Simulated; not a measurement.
# What AlAu (Pm-3m) distorts into, part 2 of 3

Aim: this structure of AlAu (Pm-3m) is to be tested for unstable modes, and one is followed downhill.

DFT PBEsol, scalar-relativistic, plane waves, PAW; PAW set soft_1.

So far, highest frequency on the path or at a solved wavevector (cm⁻¹): step 2 (phonons on a q mesh) 283. Also lowest frequency on the path (cm⁻¹): step 2 -42.5.

## (5) Energy along the mode, all amplitudes (two of the runs are shown above)

An imaginary frequency means negative curvature, so the energy should fall and then rise again as anharmonic terms take over.

This step gave:

| Item | Value |
| --- | --- |
| depth at the lowest point sampled | 3.494 meV/atom |
| largest atomic shift at that point | 0.22 Å |

Energy from the parent against largest atomic shift:

```csv
largest atomic shift (Å),energy from the parent (meV/atom)
0.000,0
0.040,-0.258
0.080,-0.916
0.140,-2.27
0.220,-3.49
0.320,2.67
0.450,39.4
```

Displacement at unit largest shift by atom:

```csv
atom,x (Å),y (Å),z (Å),size
Al1,0.00,0.00,0.00,0.00
Al2,0.00,0.00,0.00,0.00
Au3,-1.00,0.00,0.00,1.00
Au4,1.00,0.00,0.00,1.00
```

The lowest of the steps tried is at 0.22 Å, 3.49 meV/atom below the parent; the bottom of the well need not coincide with a step.

## (6) Relaxing from the distorted cell

Starting from the lowest point found, all atoms and the cell are let go, so that strain and other modes of the same symmetry can join in.

input.yaml reads:

```yaml
crystal:
  lattice:
    - [-3.1773803787, 0.0, 0.0]
    - [0.0, -3.1773803787, -3.1773803787]
    - [0.0, -3.1773803787, 3.1773803787]
  atoms:
    - { symbol: Al, position: [0.0, 0.0, 0.0] }
    - { symbol: Al, position: [0.0, 0.5, 0.5] }
    - { symbol: Au, position: [0.569239428, 0.0, 0.5] }
    - { symbol: Au, position: [0.430760572, 0.5, 0.0] }
kpoints:
  mp_grid: { grid: [14, 10, 10] }
hamiltonian:
  xc: pbesol
  pseudopotentials: { kind: paw, paw: { folder: soft_1 }, xc_functional: pbe }
scf:
  occupations: { method: methfessel_paxton, width: 0.2 }
output:
  forces: true
  stress: true
  eigenvalues: true
relax:
  adjacent_minimum: "off"
  f_tol: 0.002
  max_steps: 120
  cell: { stress_tol: 0.03 }
```

The run is started by

```sh
dft run input.yaml --threads 4 --pin off --max-ram 10240MiB --backend cpu --events-out ev --progress --plain --runs-dir out
```

Numbers of over 12 decimals in the logs are rounded to 6 here.

What it wrote:

```text
[...]
Crystal: 4 atoms, lattice volume = 64.156 Å³
Basis set: ecut = 420 eV, 1243 PW (Γ), exchange–correlation on 48×64×64 points (8 copies of the dense FFT grid, shifted against one another)
Bands: 27, of which v1, the nominal top of the filled ones, is band 22 counted from 1 (21 counted from 0)
Symmetry: 16 space group operations
[...]
k-points: 168 of 1400
[...]
SCF iter   1: F=—  HF=-27070.715347 eV  |F-HF|=—  |Δ(HF+E_count)|=         —  Δρ=1.14e-1  dr2=1.10e1  ethr=3.10e-3  ⟨swp⟩=4.7  Hψ=16849  notcnv=0
[...]
SCF iter   8: F=-27067.935824 eV  HF=-27067.935824 eV  |F-HF|=8.48e-10  |Δ(HF+E_count)|=   1.72e-8  S|Δr|=    0.00e0  Δρ=1.80e-6  dr2=1.69e-9  ethr=1.29e-10  ⟨swp⟩=2.0  Hψ=14259  notcnv=0
SCF 1 converged in 8 iterations: F = -27067.935824 eV  dr2 = 1.69e-9
[...]
relax step   1: F+E_penalty+E_count = -27067.93582418 eV  Δ(F+E_penalty+E_count) = +0.000e0 eV  max|allowed force component| = 9.087e-3 eV/Å  Δτ_max = 0.0000 Å  P = +1.396 GPa  Ω = 64.156 Å³  (8 SCF iters, dr2 threshold 1.00e-7 eV, accepted)
Crystal: 4 atoms, lattice volume = 65.542 Å³
Basis set: ecut = 420 eV, 1275 PW (Γ), exchange–correlation on 48×64×64 points (8 copies of the dense FFT grid, shifted against one another)
[...]
SCF iter   5: F=-27067.943498 eV  HF=-27067.943498 eV  |F-HF|=1.30e-7  |Δ(HF+E_count)|=   1.06e-6  S|Δr|=    0.00e0  Δρ=1.73e-5  dr2=2.22e-7  ethr=9.09e-10  ⟨swp⟩=5.7  Hψ=19604  notcnv=0
SCF 2 converged in 5 iterations: F = -27067.943498 eV  dr2 = 2.22e-7
relax step   2: F+E_penalty+E_count = -27067.94349794 eV  Δ(F+E_penalty+E_count) = -7.674e-3 eV  max|allowed force component| = 5.379e-2 eV/Å  Δτ_max = 0.0108 Å  P = -1.119 GPa  Ω = 65.542 Å³  energy of the carried Pulay correction = -3.241e-4 eV  (5 SCF iters, dr2 threshold 4.00e-7 eV, accepted)
Crystal: 4 atoms, lattice volume = 65.644 Å³
Basis set: ecut = 420 eV, 1315 PW (Γ), exchange–correlation on 48×64×64 points (8 copies of the dense FFT grid, shifted against one another)
[...]
SCF iter   5: F=-27067.956270 eV  HF=-27067.956270 eV  |F-HF|=5.77e-8  |Δ(HF+E_count)|=   1.32e-7  S|Δr|=    0.00e0  Δρ=1.16e-5  dr2=9.05e-8  ethr=9.09e-10  ⟨swp⟩=5.2  Hψ=19162  notcnv=0
SCF 3 converged in 5 iterations: F = -27067.956270 eV  dr2 = 9.05e-8
relax step   3: F+E_penalty+E_count = -27067.95627030 eV  Δ(F+E_penalty+E_count) = -1.277e-2 eV  max|allowed force component| = 8.601e-2 eV/Å  Δτ_max = 0.0037 Å  P = -1.300 GPa  Ω = 65.644 Å³  energy of the carried Pulay correction = -3.477e-4 eV  (5 SCF iters, dr2 threshold 4.00e-7 eV, accepted)
[... from here on, the SCF cycles and remarks between the steps are left out ...]
relax step   4: F+E_penalty+E_count = -27067.96720504 eV  Δ(F+E_penalty+E_count) = -1.093e-2 eV  max|allowed force component| = 1.113e-1 eV/Å  Δτ_max = 0.0006 Å  P = -1.342 GPa  Ω = 65.692 Å³  energy of the carried Pulay correction = -3.587e-4 eV  (5 SCF iters, dr2 threshold 4.00e-7 eV, accepted)
relax step   5: F+E_penalty+E_count = -27067.98208561 eV  Δ(F+E_penalty+E_count) = -1.488e-2 eV  max|allowed force component| = 1.423e-1 eV/Å  Δτ_max = 0.0062 Å  P = -0.133 GPa  Ω = 65.163 Å³  energy of the carried Pulay correction = -2.361e-4 eV  (6 SCF iters, dr2 threshold 4.00e-7 eV, accepted)
relax step   6: F+E_penalty+E_count = -27067.99710593 eV  Δ(F+E_penalty+E_count) = -1.502e-2 eV  max|allowed force component| = 1.573e-1 eV/Å  Δτ_max = 0.0262 Å  P = +0.521 GPa  Ω = 65.180 Å³  energy of the carried Pulay correction = -2.402e-4 eV  (6 SCF iters, dr2 threshold 4.00e-7 eV, accepted)
relax step   7: F+E_penalty+E_count = -27068.00705233 eV  Δ(F+E_penalty+E_count) = -9.946e-3 eV  max|allowed force component| = 4.258e-2 eV/Å  Δτ_max = 0.0365 Å  P = +0.649 GPa  Ω = 65.568 Å³  energy of the carried Pulay correction = -3.301e-4 eV  (5 SCF iters, dr2 threshold 4.00e-7 eV, accepted)
relax step   8: F+E_penalty+E_count = -27068.00896011 eV  Δ(F+E_penalty+E_count) = -1.908e-3 eV  max|allowed force component| = 1.396e-3 eV/Å  Δτ_max = 0.0170 Å  P = +0.044 GPa  Ω = 66.110 Å³  energy of the carried Pulay correction = -4.550e-4 eV  (5 SCF iters, dr2 threshold 4.00e-7 eV, accepted)
relax step   9: F+E_penalty+E_count = -27068.00896188 eV  Δ(F+E_penalty+E_count) = -1.771e-6 eV  max|allowed force component| = 5.290e-4 eV/Å  Δτ_max = 0.0009 Å  P = +0.002 GPa  Ω = 66.145 Å³  energy of the carried Pulay correction = -4.629e-4 eV  (4 SCF iters, dr2 threshold 1.11e-8 eV, accepted)
relax step  10: F+E_penalty+E_count = -27068.01849471 eV  Δ(F+E_penalty+E_count) = -9.533e-3 eV  max|allowed force component| = 1.465e-3 eV/Å  Δτ_max = 0.0000 Å  P = +0.247 GPa  Ω = 66.145 Å³  stress off target by 7.07e-1 GPa  SCF on the basis re-selected at this cell (its energy is not comparable with the rows above)  (7 SCF iters)
relax step  11: F+E_penalty+E_count = -27068.02128353 eV  Δ(F+E_penalty+E_count) = -2.789e-3 eV  max|allowed force component| = 6.624e-3 eV/Å  Δτ_max = 0.0043 Å  P = +0.149 GPa  Ω = 66.298 Å³  energy of the carried Pulay correction = -3.790e-5 eV  (5 SCF iters, dr2 threshold 4.00e-7 eV, accepted)
relax step  12: F+E_penalty+E_count = -27068.02195702 eV  Δ(F+E_penalty+E_count) = -6.735e-4 eV  max|allowed force component| = 3.552e-3 eV/Å  Δτ_max = 0.0064 Å  P = -0.054 GPa  Ω = 66.522 Å³  energy of the carried Pulay correction = -9.046e-5 eV  (5 SCF iters, dr2 threshold 2.75e-7 eV, accepted)
relax step  13: F+E_penalty+E_count = -27068.02204458 eV  Δ(F+E_penalty+E_count) = -8.756e-5 eV  max|allowed force component| = 3.497e-4 eV/Å  Δτ_max = 0.0002 Å  P = +0.004 GPa  Ω = 66.491 Å³  energy of the carried Pulay correction = -8.471e-5 eV  (5 SCF iters, dr2 threshold 2.20e-8 eV, accepted)
relax step  14: F+E_penalty+E_count = -27068.02205104 eV  Δ(F+E_penalty+E_count) = -6.461e-6 eV  max|allowed force component| = 8.247e-5 eV/Å  Δτ_max = 0.0003 Å  P = -0.002 GPa  Ω = 66.488 Å³  energy of the carried Pulay correction = -8.378e-5 eV  (7 SCF iters, accepted)
Basis set: ecut = 420 eV, 1309 PW (Γ), exchange–correlation on 54×60×60 points (8 copies of the dense FFT grid, shifted against one another)
[...]
SCF iter   5: F=-27068.022172 eV  HF=-27068.022172 eV  |F-HF|=1.09e-11  |Δ(HF+E_count)|=  3.64e-12  S|Δr|=    0.00e0  Δρ=9.48e-8  dr2=6.57e-12  ethr=1.00e-12  ⟨swp⟩=5.0  Hψ=18730  notcnv=0
SCF 15 converged in 5 iterations: F = -27068.022172 eV  dr2 = 6.57e-12
relax step  15: F+E_penalty+E_count = -27068.02217225 eV  Δ(F+E_penalty+E_count) = -1.212e-4 eV  max|allowed force component| = 1.108e-4 eV/Å  Δτ_max = 0.0000 Å  P = -0.002 GPa  Ω = 66.488 Å³  stress off target by 6.51e-3 GPa  SCF on the basis re-selected at this cell (its energy is not comparable with the rows above)  (5 SCF iters)
[...]
SCF converged after 5 iterations
[...]
Free energy (F): -27068.022172 eV
[...]
Internal energy: -27068.021678 eV  (E = F + TS)
E sigma→0 (E₀):  -27068.022049 eV
Entropy (-TS):   -0.000495 eV (-0.124 meV/atom)
Fermi energy:    15.096506 eV
[...]
--- Forces (eV/Å), atoms counted from 1 ---
  atom   1  Al     0.00000000    -0.00000000     0.00000000
  atom   2  Al    -0.00000000     0.00000000     0.00000000
  atom   3  Au    -0.00011085     0.00000000     0.00000000
  atom   4  Au     0.00011085    -0.00000000    -0.00000000
  max |Σ_I F_I| component: 1.21e-17 eV/Å
--- Stress (GPa, compression-positive) ---
        0.005956      -0.000000      -0.000000
       -0.000000      -0.006505       0.000000
       -0.000000       0.000000      -0.006505
  P = ⅓ Tr σ = -0.0024 GPa (-0.024 kbar)
--- Band table (eV; the first three rows and the last of 168) ---
  k-point 0: bands = [... 18 lower, 11.2475, 12.7855, 12.7855, 13.4078, 17.2147, 17.3572, 17.4684, 20.4834, ... 1 higher]
  k-point 1: bands = [... 18 lower, 10.9991, 11.8986, 13.0985, 14.1276, 17.2994, 17.4689, 17.6921, 19.9574, ... 1 higher]
  k-point 2: bands = [... 18 lower, 10.5448, 10.8549, 13.7520, 14.8365, 17.2909, 17.4571, 18.8182, 19.0013, ... 1 higher]
  k-point 167: bands = [... 18 lower, 10.5271, 10.5271, 12.1595, 12.1595, 14.2617, 14.2617, 15.1045, 15.1045, ... 1 higher]
--- Relaxed structure (13 steps of the walk, 13 accepted, 2 SCFs on fresh bases) ---
  F+E_penalty+E_count = -27068.02217225 eV   max|allowed force component| = 1.108e-4 eV/Å   (the final SCF, on the basis selected at the relaxed cell)
  cell:  # Å, volume = 66.4884 Å³
    - [-3.789590, 0, 0]
    - [0, -2.961841, -2.961841]
    - [0, -2.961841, 2.961841]
  atoms:
    - { symbol: Al, position: [2.12412670795293e-18, 0, 0] }
    - { symbol: Al, position: [2.12412670795293e-18, 0.5, 0.5] }
    - { symbol: Au, position: [0.601832, 0.0, 0.5] }
    - { symbol: Au, position: [0.398168, 0.5, 0.0] }
```

It took 29 s on 4 threads of Intel Xeon 6975P-C (Granite Rapids), shared host; peak memory 0.59 GiB.

Step by step:

```csv
step,energy less that of the first step (eV),largest force component (eV/Å),pressure (GPa),volume (Å³)
1,0.0000,0.0091,1.40,64.16
2,-0.0077,0.0538,-1.12,65.54
3,-0.0204,0.0860,-1.30,65.64
4,-0.0314,0.1113,-1.34,65.69
5,-0.0463,0.1423,-0.13,65.16
6,-0.0613,0.1573,0.52,65.18
7,-0.0712,0.0426,0.65,65.57
8,-0.0731,0.0014,0.04,66.11
9,-0.0731,0.0005,0.00,66.14
10*,-0.0827,0.0015,0.25,66.14
11,-0.0855,0.0066,0.15,66.30
12,-0.0861,0.0036,-0.05,66.52
13,-0.0862,0.0003,0.00,66.49
14,-0.0862,0.0001,0.00,66.49
15*,-0.0863,0.0001,0.00,66.49
```

Relaxation steps marked * repeat the geometry before them on a plane-wave basis chosen anew for their cell, so energy and pressure can jump there.

The run keeps the 16 symmetry operations that it works with, so distortions that break them were not tested.

```csv
cell as run,before,after,change
a (Å),3.177,3.790,+19.3 %
b (Å),4.493,4.189,-6.8 %
c (Å),4.493,4.189,-6.8 %
volume (Å³/atom),16.04,16.62,+3.6 %
```

The atoms that moved most (Å, as changes of fractional coordinates times the final cell):

```csv
atom,dx,dy,dz,length
Au3,-0.124,0.000,0.000,0.124
Au4,0.124,0.000,0.000,0.124
```

Final coordinates:

```xyz
4
Lattice="-3.7896 0.0000 0.0000 0.0000 -2.9618 -2.9618 0.0000 -2.9618 2.9618" Properties=species:S:1:pos:R:3 pbc="T T T"
Al    0.0000    0.0000    0.0000
Al    0.0000   -2.9618    0.0000
Au   -2.2807   -1.4809    1.4809
Au   -1.5089   -1.4809   -1.4809
```

Numbers from this step:

- pressure: -0.002352 GPa
- volume per atom: 16.62 Å³

The distorted start has space group P4/nmm; the relaxation ends in P4/nmm.

## (7) The new phase in its own primitive cell

The relaxed structure is symmetrised, reduced to its primitive cell and relaxed tightly, as its phonons need.

input.yaml, the sections that differ from step 6:

```yaml
crystal:
  lattice:
    - [4.188675548, 0.0, 0.0]
    - [0.0, 4.188675548, 0.0]
    - [0.0, 0.0, 3.789590109]
  atoms:
    - { symbol: Al, position: [0.0, 0.0, 0.0] }
    - { symbol: Al, position: [0.5, 0.5, 0.0] }
    - { symbol: Au, position: [0.0, 0.5, 0.6018316307] }
    - { symbol: Au, position: [0.5, 0.0, 0.3981683693] }
kpoints:
  mp_grid: { grid: [10, 10, 12] }
relax:
  adjacent_minimum: "off"
  f_tol: 0.001
  max_steps: 60
  cell: { stress_tol: 0.01 }
# hamiltonian, scf, output: as in step 6
```

What it wrote:

```text
[...]
Crystal: 4 atoms, lattice volume = 66.488 Å³
Basis set: ecut = 420 eV, 1309 PW (Γ), exchange–correlation on 60×60×54 points (8 copies of the dense FFT grid, shifted against one another)
Bands: 27, of which v1, the nominal top of the filled ones, is band 22 counted from 1 (21 counted from 0)
Symmetry: 16 space group operations
[...]
k-points: 147 of 1200
[...]
--- Relaxed structure (5 steps of the walk, 5 accepted, 1 SCFs on fresh bases) ---
[...]
cell:  # Å, volume = 66.5941 Å³
    - [4.178692, 0, 0.0]
    - [0, 4.178692, 0.0]
    - [0.0, 0.0, 3.813775]
  atoms:
    - { symbol: Al, position: [0, 0, 0] }
    - { symbol: Al, position: [0.5, 0.5, 0] }
    - { symbol: Au, position: [0, 0.5, 0.604282] }
    - { symbol: Au, position: [0.5, 0, 0.395718] }
[key lines of the parts left out:]
SCF converged after 6 iterations
Free energy (F): -27068.015121 eV
Fermi energy:    15.067145 eV
P = ⅓ Tr σ = -0.0005 GPa (-0.005 kbar)
```

The job ended after 11 s (4 threads; peak memory 0.55 GiB; 41 s of CPU time).

Step by step:

```csv
step,energy less that of the first step (eV),largest force component (eV/Å),pressure (GPa),volume (Å³)
1,0.0000,0.0266,-0.07,66.49
2,-0.0002,0.0111,-0.12,66.60
3,-0.0003,0.0182,0.19,66.52
4,-0.0004,0.0042,-0.01,66.61
5,-0.0004,0.0004,0.00,66.59
6*,-0.0004,0.0004,0.00,66.59
```

Relaxation steps marked * repeat the geometry before them on a plane-wave basis chosen anew for their cell, so energy and pressure can jump there.

Forces are held to the 16 operations that the run works with; a distortion that breaks them can't arise in this run.

```csv
"conventional cell, symmetrised",before,after,change
a (Å),4.189,4.179,-0.2 %
b (Å),4.189,4.179,-0.2 %
c (Å),3.790,3.814,+0.6 %
volume (Å³/atom),16.62,16.65,+0.2 %
```

Final coordinates:

```xyz
4
Lattice="4.1787 0.0000 0.0000 0.0000 4.1787 0.0000 0.0000 0.0000 3.8138" Properties=species:S:1:pos:R:3 pbc="T T T"
Al    0.0000    0.0000    0.0000
Al    2.0893    2.0893    0.0000
Au    0.0000    2.0893    2.3046
Au    2.0893    0.0000    1.5092
```

Numbers from this step:

```
pressure        : -5.44e-4 GPa
volume per atom : 16.65 Å³
```

The largest force component left is 0.38 meV/Å and the pressure is -0.001 GPa, within the tolerances set. The cell now holds 16.65 Å³/atom.

[end of part 2 of 3]

[Logs are printed without paths, hosts, clocks, repeated set-up lines and the standing remarks that a program may print on its own settings, such as how far it seeks lower states.]

[Hosts, paths, dates, database ids (printed as entryN), source tags and the programs' standing remarks are cut or masked in the printed files.]
